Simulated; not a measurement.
## Strain and the band edges of HfO2

Wanted: volume and shear deformation potentials of HfO2, with elastic constants from the same runs. The cell was relaxed beforehand at this level; its volume lies 2.5 % under that of the starting entry.

Program: an electronic-structure code. Level of theory: DFT PBEsol, scalar-relativistic, plane waves, PAW; PAW set soft_1. Results are calculated unless marked as measured.

## Step 1: Set-up

The structure is orthorhombic, space group Pnma (No. 62). Conventional cell: a = 5.527 Å, b = 3.294 Å, c = 6.454 Å, α = 90.00°, β = 90.00°, γ = 90.00°. Nearest to Hf lie 9 O at 2.12 to 2.53 Å. O has 5 Hf at 2.17 to 2.53 Å nearest. Nearest to O lie 4 Hf at 2.12 to 2.15 Å. Farther neighbours and most contacts between anions are not listed.

## Step 2: Tight relaxation

The runs that follow take small differences, which need a base closer to rest than an ordinary relaxation gives.

File input.yaml:

```yaml
crystal:
  lattice:
    - [5.5271662222, 0.0, 0.0]
    - [0.0, 3.2941286105, 0.0]
    - [0.0, 0.0, 6.4542930189]
  atoms:
    - { symbol: Hf, position: [0.7531362792, 0.25, 0.1112609399] }
    - { symbol: Hf, position: [0.2468637208, 0.75, 0.8887390601] }
    - { symbol: Hf, position: [0.2531362792, 0.25, 0.3887390601] }
    - { symbol: Hf, position: [0.7468637208, 0.75, 0.6112609399] }
    - { symbol: O, position: [0.9764676124, 0.75, 0.3394729523] }
    - { symbol: O, position: [0.0235323876, 0.25, 0.6605270477] }
    - { symbol: O, position: [0.4764676124, 0.75, 0.1605270477] }
    - { symbol: O, position: [0.5235323876, 0.25, 0.8394729523] }
    - { symbol: O, position: [0.8596520611, 0.75, 0.9254107662] }
    - { symbol: O, position: [0.1403479389, 0.25, 0.0745892338] }
    - { symbol: O, position: [0.3596520611, 0.75, 0.5745892338] }
    - { symbol: O, position: [0.6403479389, 0.25, 0.4254107662] }
kpoints:
  mp_grid: { grid: [4, 6, 4] }
hamiltonian:
  xc: pbesol
  pseudopotentials: { kind: paw, paw: { folder: soft_1 }, xc_functional: pbe }
scf:
  occupations: { method: fixed }
output:
  forces: true
  stress: true
  eigenvalues: true
basis:
  ecutwfc: 600.0
relax:
  adjacent_minimum: "off"
  f_tol: 0.001
  max_steps: 60
  cell: { stress_tol: 0.01 }
```

Command:

```console
> dft run input.yaml --threads 8 --pin off --max-ram 16384MiB --backend cpu --events-out ev --progress --plain --runs-dir out
```

Numbers of over 12 decimals in the logs are rounded to 6 here.

What it wrote:

```text
Engine: dft, aarch64-unknown-linux-gnu
Pseudopotentials: kind: paw
Pseudopotential: Hf, paw, valence charge 26, recommended cutoff 420 eV (normal), soft_1/Hf.paw
Pseudopotential: O, paw, valence charge 6, recommended cutoff 420 eV (normal), soft_1/O.paw
Functional definition: PBEsol
  exchange = pbesol_x
  correlation = pbesol_c
Crystal: 12 atoms, lattice volume = 117.515 Å³
[...]
- { symbol: O, position: [0.976464, 0.75, 0.339475] }
    - { symbol: O, position: [0.023536, 0.250000, 0.660525] }
    - { symbol: O, position: [0.476464, 0.75, 0.160525] }
    - { symbol: O, position: [0.523536, 0.250000, 0.839475] }
    - { symbol: O, position: [0.859653, 0.75, 0.925411] }
    - { symbol: O, position: [0.140347, 0.250000, 0.074589] }
    - { symbol: O, position: [0.359653, 0.75, 0.574589] }
    - { symbol: O, position: [0.640347, 0.250000, 0.425411] }
[key lines of the parts left out:]
SCF converged after 4 iterations
Free energy (F): -66903.216913 eV
Fermi energy:    16.474392 eV
P = ⅓ Tr σ = 0.0004 GPa (0.004 kbar)
```

Run time: 21 s. Hardware: 8 threads of Arm Neoverse V1, shared host; peak memory 1.3 GiB.

Little changed from the start: no atom moved by 0.005 Å and no cell edge by 0.1 %.

A gap read on the k-mesh alone can miss the band edges.

Numbers from this step:

```
free energy                         : -66903.2169 eV
pressure                            : 4.21e-4 GPa
energy per atom                     : -5575.2681 eV
volume per atom                     : 9.793 Å³/atom
VBM k                               : 0, 0, 0
CBM k                               : 0, 0, 0
gap on the ground-state mesh        : 3.295 eV
direct gap on the ground-state mesh : 3.295 eV
```

## Step 3: Curvature at the band edges

The curvature is taken from levels at small steps around each extremum, in 13 directions and at two step lengths.

File input.yaml:

```yaml
crystal:
  lattice:
    - [5.5270871694, 0.0, 0.0]
    - [0.0, 3.2941392405, 0.0]
    - [0.0, 0.0, 6.4543310419]
  atoms:
    - { symbol: Hf, position: [0.7531328014, 0.25, 0.1112679985] }
    - { symbol: Hf, position: [0.2468671986, 0.75, 0.8887320015] }
    - { symbol: Hf, position: [0.2531328014, 0.25, 0.3887320015] }
    - { symbol: Hf, position: [0.7468671986, 0.75, 0.6112679985] }
    - { symbol: O, position: [0.9764643549, 0.75, 0.3394752022] }
    - { symbol: O, position: [0.0235356451, 0.25, 0.6605247978] }
    - { symbol: O, position: [0.4764643549, 0.75, 0.1605247978] }
    - { symbol: O, position: [0.5235356451, 0.25, 0.8394752022] }
    - { symbol: O, position: [0.8596525539, 0.75, 0.9254111922] }
    - { symbol: O, position: [0.1403474461, 0.25, 0.0745888078] }
    - { symbol: O, position: [0.3596525539, 0.75, 0.5745888078] }
    - { symbol: O, position: [0.6403474461, 0.25, 0.4254111922] }
kpoints:
  mp_grid: { grid: [4, 6, 4] }
hamiltonian:
  xc: pbesol
  pseudopotentials: { kind: paw, paw: { folder: soft_1 }, xc_functional: pbe }
scf:
  occupations: { method: gaussian, width: 0.01 }
  n_extra_bands: 18
output:
  eigenvalues: true
  eigenstates:
    kpoints:
      - [0.0, 0.0, 0.0]
      - [0.007037306, 0.0, 0.0]
      - [0.0, 0.004194228, 0.0]
      - [0.0, 0.0, 0.00821791]
      - [0.004976127, 0.002965767, 0.0]
      - [0.004976127, -0.002965767, 0.0]
      - [0.004976127, 0.0, 0.00581094]
      - [0.004976127, 0.0, -0.00581094]
      [... 98 more points cut here ...]
basis:
  ecutwfc: 600.0
checkpoint:
  read: start.run
  write: ck
  compress: false
  write_wavefunctions: false
  write_every: 100000
```

What it wrote:

```text
Warning: checkpoint.read: basis.xc_grid differs: saved 2, current 1 (points along each axis for each point of the dense box; where the key is left out runs that use forces, runs that use the stress, dielectric runs by a finite field, finite-displacement phonons, runs of phonons.displacement_patterns under a GGA or a meta-GGA, phonons by method: dfpt, dielectric runs by the response, runs on support functions, runs on [...]
[...]
--- Band table (eV; the first three rows and the last of 36) ---
  k-point 0: bands = [... 72 lower, 15.6247, 16.1915, 16.4147, 16.4744, 19.7695, 20.8758, 20.8784, 21.4647, ... 14 higher]
  k-point 1: bands = [... 72 lower, 15.8655, 16.0199, 16.1849, 16.2851, 20.1193, 20.8563, 21.0027, 21.5750, ... 14 higher]
  k-point 2: bands = [... 72 lower, 15.8966, 15.8966, 16.1098, 16.1098, 20.7095, 20.7095, 21.4300, 21.4300, ... 14 higher]
  k-point 35: bands = [... 72 lower, 15.7591, 15.7591, 15.7591, 15.7591, 22.4750, 22.4750, 22.4750, 22.4750, ... 14 higher]
[key lines of the parts left out:]
SCF converged after 2 iterations
Free energy (F): -66903.216929 eV
Fermi energy:    18.121950 eV
```

The job ended after 20 s (8 threads; peak memory 1.5 GiB; 2.5 min of CPU time).

Numbers from this step:

```
gap                             : 3.295 eV
least direct gap at the extrema : 3.295 eV
```

Principal masses from central differences at 0.008 and 0.03 1/Å; none where several bands meet, where no mass tensor could be fitted or where the gap at the point is too small for a parabola. Band extrema:

```csv
band,point,k1,k2,k3,valleys in the zone,degeneracy,E - E_VBM (eV),direct gap there (eV),m1 (m_e),m2 (m_e),m3 (m_e),DOS mass of one valley (m_e),conductivity mass (m_e),non-parabolicity (1/eV)
conduction,Γ,0,0,0,1,1,3.295,3.295,0.593,0.678,2.21,0.961,0.83,-
valence,Γ,0,0,0,1,1,0,3.295,0.469,1.51,3.12,1.3,0.963,-
```

The refined gap is 3.295 eV, within a few meV of the value on the ground-state mesh. Spin–orbit coupling is left out, and with these heavy atoms it can move the edges and change the masses.

## Step 4: Strained cell: uniform, +0.5 %

Uniform scaling of the cell gives the volume potentials and the stiffness against it.

The cell differs from the one that the last finished run ended in (a 5.527 → 5.555 Å, b 3.294 → 3.311 Å, c 6.454 → 6.487 Å).

Changes to input.yaml since step 3:

```diff
@@ -2,5 +2,5 @@
   lattice:
-    - [5.5270871694, 0.0, 0.0]
-    - [0.0, 3.2941392405, 0.0]
-    - [0.0, 0.0, 6.4543310419]
+    - [5.5547226052, 0.0, 0.0]
+    - [0.0, 3.3106099367, 0.0]
+    - [0.0, 0.0, 6.4866026971]
   atoms:
@@ -25,23 +25,15 @@
   occupations: { method: gaussian, width: 0.01 }
-  n_extra_bands: 18
+  n_extra_bands: 11
 output:
+  forces: true
+  stress: true
   eigenvalues: true
-  eigenstates:
-    kpoints:
-      - [0.0, 0.0, 0.0]
-      - [0.007037306, 0.0, 0.0]
-      - [0.0, 0.004194228, 0.0]
-      - [0.0, 0.0, 0.00821791]
-      - [0.004976127, 0.002965767, 0.0]
-      - [0.004976127, -0.002965767, 0.0]
-      - [0.004976127, 0.0, 0.00581094]
-      - [0.004976127, 0.0, -0.00581094]
-      [... 98 more points cut here ...]
+  eigenstates: { kpoints: [[0.0, 0.0, 0.0], [0.0, 0.0, 0.0]] }
+  write_potential: true
+  volumetric_format: npy
 basis:
   ecutwfc: 600.0
-checkpoint:
-  read: start.run
-  write: ck
-  compress: false
-  write_wavefunctions: false
-  write_every: 100000
+relax:
+  adjacent_minimum: "off"
+  f_tol: 0.002
+  max_steps: 30
```

What it wrote:

```text
[...]
- { symbol: O, position: [0.977729, 0.750000, 0.340689] }
    - { symbol: O, position: [0.022271, 0.250000, 0.659311] }
    - { symbol: O, position: [0.477729, 0.750000, 0.159311] }
    - { symbol: O, position: [0.522271, 0.250000, 0.840689] }
    - { symbol: O, position: [0.860127, 0.750000, 0.924509] }
    - { symbol: O, position: [0.139873, 0.250000, 0.075491] }
    - { symbol: O, position: [0.360127, 0.750000, 0.575491] }
    - { symbol: O, position: [0.639873, 0.250000, 0.424509] }
[key lines of the parts left out:]
SCF converged after 6 iterations
Free energy (F): -66903.196205 eV
Fermi energy:    17.805899 eV
P = ⅓ Tr σ = -3.6794 GPa (-36.794 kbar)
```

The job ended after 42 s (8 threads; peak memory 1.3 GiB).

Step by step:

```
step  energy less that of the first step (eV)  largest force component (eV/Å)
   1                                   0.0000                          0.0761
   2                                  -0.0014                          0.0684
   3                                  -0.0025                          0.0326
   4                                  -0.0029                          0.0127
   5                                  -0.0029                          0.0053
   6                                  -0.0029                          0.0003
```

Forces are held to the 8 operations that the run works with; a distortion that breaks them can't arise in this run.

The atoms that moved most (Å):

| atom | dx | dy | dz | length |
| --- | --- | --- | --- | --- |
| O7 | 0.007 | 0.000 | -0.008 | 0.011 |
| O8 | -0.007 | 0.000 | 0.008 | 0.011 |
| O6 | -0.007 | 0.000 | -0.008 | 0.011 |
| O5 | 0.007 | 0.000 | 0.008 | 0.011 |
| Hf2 | 0.004 | 0.000 | 0.009 | 0.010 |
| Hf1 | -0.004 | 0.000 | -0.009 | 0.010 |
| Hf4 | 0.004 | 0.000 | -0.009 | 0.010 |
| Hf3 | -0.004 | 0.000 | 0.009 | 0.010 |

The relaxed structure:

```xyz
12
Lattice="5.5547 0.0000 0.0000 0.0000 3.3106 0.0000 0.0000 0.0000 6.4866" Properties=species:S:1:pos:R:3 pbc="T T T"
Hf    4.1790    0.8277    0.7124
Hf    1.3757    2.4830    5.7742
Hf    1.4017    0.8277    2.5309
Hf    4.1530    2.4830    3.9557
O     5.4310    2.4830    2.2099
O     0.1237    0.8277    4.2767
O     2.6537    2.4830    1.0334
O     2.9011    0.8277    5.4532
O     4.7778    2.4830    5.9969
O     0.7770    0.8277    0.4897
O     2.0004    2.4830    3.7330
O     3.5543    0.8277    2.7536
```

From the run's Fermi level; bands 1 to 76 are filled. Levels at the listed points:

```
k1  k2  k3  band 74 (eV)  band 75 (eV)  band 76 (eV)  band 77 (eV)  band 78 (eV)  band 79 (eV)
 0   0   0        -1.958        -1.702        -1.647         1.647          2.69         2.734
 0   0   0        -1.958        -1.702        -1.647         1.647          2.69         2.734
```

The pressure is -3.68 GPa.

## Step 5: Strained cell: uniform, -0.5 %

The opposite sign, so that central differences cancel the even orders.

The cell differs from the one that the last finished run ended in (a 5.555 → 5.499 Å, b 3.311 → 3.278 Å, c 6.487 → 6.422 Å).

Changes to input.yaml since step 4:

```diff
@@ -2,5 +2,5 @@
   lattice:
-    - [5.5547226052, 0.0, 0.0]
-    - [0.0, 3.3106099367, 0.0]
-    - [0.0, 0.0, 6.4866026971]
+    - [5.4994517335, 0.0, 0.0]
+    - [0.0, 3.2776685443, 0.0]
+    - [0.0, 0.0, 6.4220593867]
   atoms:
```

What it wrote:

```text
[...]
Crystal: 12 atoms, lattice volume = 115.760 Å³
Basis set: ecut = 600 eV, 3861 PW (Γ), exchange–correlation on 90×54×108 points (8 copies of the dense FFT grid, shifted against one another)
Bands: 87, of which v1, the nominal top of the filled ones, is band 76 counted from 1 (75 counted from 0)
Symmetry: 8 space group operations
[...]
- { symbol: O, position: [0.975423, 0.75, 0.338388] }
    - { symbol: O, position: [0.024577, 0.250000, 0.661612] }
    - { symbol: O, position: [0.475423, 0.75, 0.161612] }
    - { symbol: O, position: [0.524577, 0.250000, 0.838388] }
    - { symbol: O, position: [0.859228, 0.75, 0.926198] }
    - { symbol: O, position: [0.140772, 0.250000, 0.073802] }
    - { symbol: O, position: [0.359228, 0.75, 0.573802] }
    - { symbol: O, position: [0.640772, 0.250000, 0.426198] }
[key lines of the parts left out:]
SCF converged after 5 iterations
Free energy (F): -66903.195147 eV
Fermi energy:    18.445117 eV
P = ⅓ Tr σ = 4.0434 GPa (40.434 kbar)
```

The job ended after 42 s (8 threads; peak memory 1.2 GiB; 5.4 min of CPU time).

Relaxation path:

| step | energy less that of the first step (eV) | largest force component (eV/Å) |
| --- | --- | --- |
| 1 | 0.0000 | 0.0802 |
| 2 | -0.0014 | 0.0632 |
| 3 | -0.0024 | 0.0275 |
| 4 | -0.0026 | 0.0097 |
| 5 | -0.0026 | 0.0052 |
| 6 | -0.0026 | 0.0001 |

The run keeps the 8 symmetry operations that it works with, so distortions that break them were not tested.

Final coordinates:

```cif
data_structure
_symmetry_space_group_name_H-M 'P 1'
_symmetry_Int_Tables_number 1
_cell_length_a 5.4995
_cell_length_b 3.2777
_cell_length_c 6.4221
_cell_angle_alpha 90.000
_cell_angle_beta 90.000
_cell_angle_gamma 90.000
_cell_volume 115.76
loop_
_atom_site_label
_atom_site_type_symbol
_atom_site_fract_x
_atom_site_fract_y
_atom_site_fract_z
_atom_site_occupancy
Hf1 Hf 0.75376 0.25000 0.11254 1
Hf2 Hf 0.24624 0.75000 0.88746 1
Hf3 Hf 0.25376 0.25000 0.38746 1
Hf4 Hf 0.74624 0.75000 0.61254 1
O5 O 0.97542 0.75000 0.33839 1
O6 O 0.02458 0.25000 0.66161 1
O7 O 0.47542 0.75000 0.16161 1
O8 O 0.52458 0.25000 0.83839 1
O9 O 0.85923 0.75000 0.92620 1
O10 O 0.14077 0.25000 0.07380 1
O11 O 0.35923 0.75000 0.57380 1
O12 O 0.64077 0.25000 0.42620 1
```

From the run's Fermi level; bands 1 to 76 are filled. Levels at the listed points:

| k1 | k2 | k3 | band 74 (eV) | band 75 (eV) | band 76 (eV) | band 77 (eV) | band 78 (eV) | band 79 (eV) |
| --- | --- | --- | --- | --- | --- | --- | --- | --- |
| 0 | 0 | 0 | -1.909 | -1.714 | -1.648 | 1.648 | 2.777 | 2.82 |
| 0 | 0 | 0 | -1.909 | -1.714 | -1.648 | 1.648 | 2.777 | 2.82 |

The pressure is 4.04 GPa.

First to last step the energy falls by 0.003 eV; the largest move, 0.009 Å, is that of O5 and 3 other atoms alike.

## Step 6: Strained cell: along x, +0.5 %

A stretch along x gives the potentials and stresses for that axis.

The cell differs from the one that the last finished run ended in (a 5.499 → 5.555 Å, b 3.278 → 3.294 Å, c 6.422 → 6.454 Å).

Changes to input.yaml since step 5:

```diff
@@ -2,5 +2,5 @@
   lattice:
-    - [5.4994517335, 0.0, 0.0]
-    - [0.0, 3.2776685443, 0.0]
-    - [0.0, 0.0, 6.4220593867]
+    - [5.5547226052, 0.0, 0.0]
+    - [0.0, 3.2941392405, 0.0]
+    - [0.0, 0.0, 6.4543310419]
   atoms:
```

What it wrote:

```text
[...]
Crystal: 12 atoms, lattice volume = 118.102 Å³
Basis set: ecut = 600 eV, 3955 PW (Γ), exchange–correlation on 90×54×108 points (8 copies of the dense FFT grid, shifted against one another)
Bands: 87, of which v1, the nominal top of the filled ones, is band 76 counted from 1 (75 counted from 0)
Symmetry: 8 space group operations
[...]
- { symbol: O, position: [0.976183, 0.75, 0.339707] }
    - { symbol: O, position: [0.023817, 0.25, 0.660293] }
    - { symbol: O, position: [0.476183, 0.75, 0.160293] }
    - { symbol: O, position: [0.523817, 0.25, 0.839707] }
    - { symbol: O, position: [0.859802, 0.75, 0.925518] }
    - { symbol: O, position: [0.140198, 0.25, 0.074482] }
    - { symbol: O, position: [0.359802, 0.75, 0.574482] }
    - { symbol: O, position: [0.640198, 0.25, 0.425518] }
[key lines of the parts left out:]
SCF converged after 2 iterations
Free energy (F): -66903.212552 eV
Fermi energy:    18.007710 eV
P = ⅓ Tr σ = -1.3816 GPa (-13.816 kbar)
```

Run time: 35 s. Hardware: 8 threads; peak memory 1.2 GiB.

Hardly anything moved in the relaxation; the energy changed by under 0.2 meV an atom.

From the run's Fermi level; bands 1 to 76 are filled. Levels at the listed points:

```csv
k1,k2,k3,band 74 (eV),band 75 (eV),band 76 (eV),band 77 (eV),band 78 (eV),band 79 (eV)
0,0,0,-1.923,-1.691,-1.628,1.628,2.761,2.762
0,0,0,-1.923,-1.691,-1.628,1.628,2.761,2.762
```

## Step 7: Strained cell: along x, -0.5 %

The opposite sign, so that central differences cancel the even orders.

The cell differs from the one that the last finished run ended in (a 5.555 → 5.499 Å).

Changes to input.yaml since step 6:

```diff
@@ -2,3 +2,3 @@
   lattice:
-    - [5.5547226052, 0.0, 0.0]
+    - [5.4994517335, 0.0, 0.0]
     - [0.0, 3.2941392405, 0.0]
```

What it wrote:

```text
[...]
Crystal: 12 atoms, lattice volume = 116.926 Å³
Basis set: ecut = 600 eV, 3913 PW (Γ), exchange–correlation on 90×54×108 points (8 copies of the dense FFT grid, shifted against one another)
Bands: 87, of which v1, the nominal top of the filled ones, is band 76 counted from 1 (75 counted from 0)
Symmetry: 8 space group operations
[...]
- { symbol: O, position: [0.976734, 0.75, 0.339227] }
    - { symbol: O, position: [0.023266, 0.25, 0.660773] }
    - { symbol: O, position: [0.476734, 0.75, 0.160773] }
    - { symbol: O, position: [0.523266, 0.25, 0.839227] }
    - { symbol: O, position: [0.859479, 0.75, 0.925299] }
    - { symbol: O, position: [0.140521, 0.25, 0.074701] }
    - { symbol: O, position: [0.359479, 0.75, 0.574701] }
    - { symbol: O, position: [0.640521, 0.25, 0.425299] }
[key lines of the parts left out:]
SCF converged after 2 iterations
Free energy (F): -66903.212461 eV
Fermi energy:    18.237215 eV
P = ⅓ Tr σ = 1.4241 GPa (14.241 kbar)
```

Run time: 33 s. Hardware: 8 threads; peak memory 1.2 GiB; 4.2 min of CPU time.

No atom moved by 0.005 Å in the relaxation.

From the run's Fermi level; bands 1 to 76 are filled. Levels at the listed points:

| k1 | k2 | k3 | band 74 (eV) | band 75 (eV) | band 76 (eV) | band 77 (eV) | band 78 (eV) | band 79 (eV) |
| --- | --- | --- | --- | --- | --- | --- | --- | --- |
| 0 | 0 | 0 | -1.938 | -1.723 | -1.667 | 1.667 | 2.746 | 2.751 |
| 0 | 0 | 0 | -1.938 | -1.723 | -1.667 | 1.667 | 2.746 | 2.751 |

## Step 8: Strained cell: along y, +0.5 %

A stretch along y gives the potentials and stresses for that axis.

The cell differs from the one that the last finished run ended in (a 5.499 → 5.527 Å, b 3.294 → 3.311 Å).

Changes to input.yaml since step 7:

```diff
@@ -2,4 +2,4 @@
   lattice:
-    - [5.4994517335, 0.0, 0.0]
-    - [0.0, 3.2941392405, 0.0]
+    - [5.5270871694, 0.0, 0.0]
+    - [0.0, 3.3106099367, 0.0]
     - [0.0, 0.0, 6.4543310419]
```

What it wrote:

```text
[...]
Crystal: 12 atoms, lattice volume = 118.102 Å³
Basis set: ecut = 600 eV, 3959 PW (Γ), exchange–correlation on 90×54×108 points (8 copies of the dense FFT grid, shifted against one another)
Bands: 87, of which v1, the nominal top of the filled ones, is band 76 counted from 1 (75 counted from 0)
Symmetry: 8 space group operations
[...]
- { symbol: O, position: [0.976979, 0.750000, 0.339864] }
    - { symbol: O, position: [0.023021, 0.250000, 0.660136] }
    - { symbol: O, position: [0.476979, 0.750000, 0.160136] }
    - { symbol: O, position: [0.523021, 0.250000, 0.839864] }
    - { symbol: O, position: [0.859923, 0.750000, 0.924950] }
    - { symbol: O, position: [0.140077, 0.250000, 0.075050] }
    - { symbol: O, position: [0.359923, 0.750000, 0.575050] }
    - { symbol: O, position: [0.640077, 0.250000, 0.424950] }
[key lines of the parts left out:]
SCF converged after 4 iterations
Free energy (F): -66903.213624 eV
Fermi energy:    18.033071 eV
P = ⅓ Tr σ = -1.1236 GPa (-11.236 kbar)
```

Elapsed: 35 s, on 8 threads; peak memory 1.2 GiB; 4.5 min of CPU time.

From the run's Fermi level; bands 1 to 76 are filled. Levels at the listed points:

| k1 | k2 | k3 | band 74 (eV) | band 75 (eV) | band 76 (eV) | band 77 (eV) | band 78 (eV) | band 79 (eV) |
| --- | --- | --- | --- | --- | --- | --- | --- | --- |
| 0 | 0 | 0 | -1.969 | -1.722 | -1.671 | 1.671 | 2.689 | 2.718 |
| 0 | 0 | 0 | -1.969 | -1.722 | -1.671 | 1.671 | 2.689 | 2.718 |

(Continued in part 2 of 2.)

[Launcher and loader lines and one remark on files are left out of these logs.]

[Logs are printed without paths, hosts, clocks, repeated set-up lines and the standing remarks that a program may print on its own settings, such as how far it seeks lower states.]

[Hosts, paths, dates, database ids (printed as entryN), source tags and the programs' standing remarks are cut or masked in the printed files.]
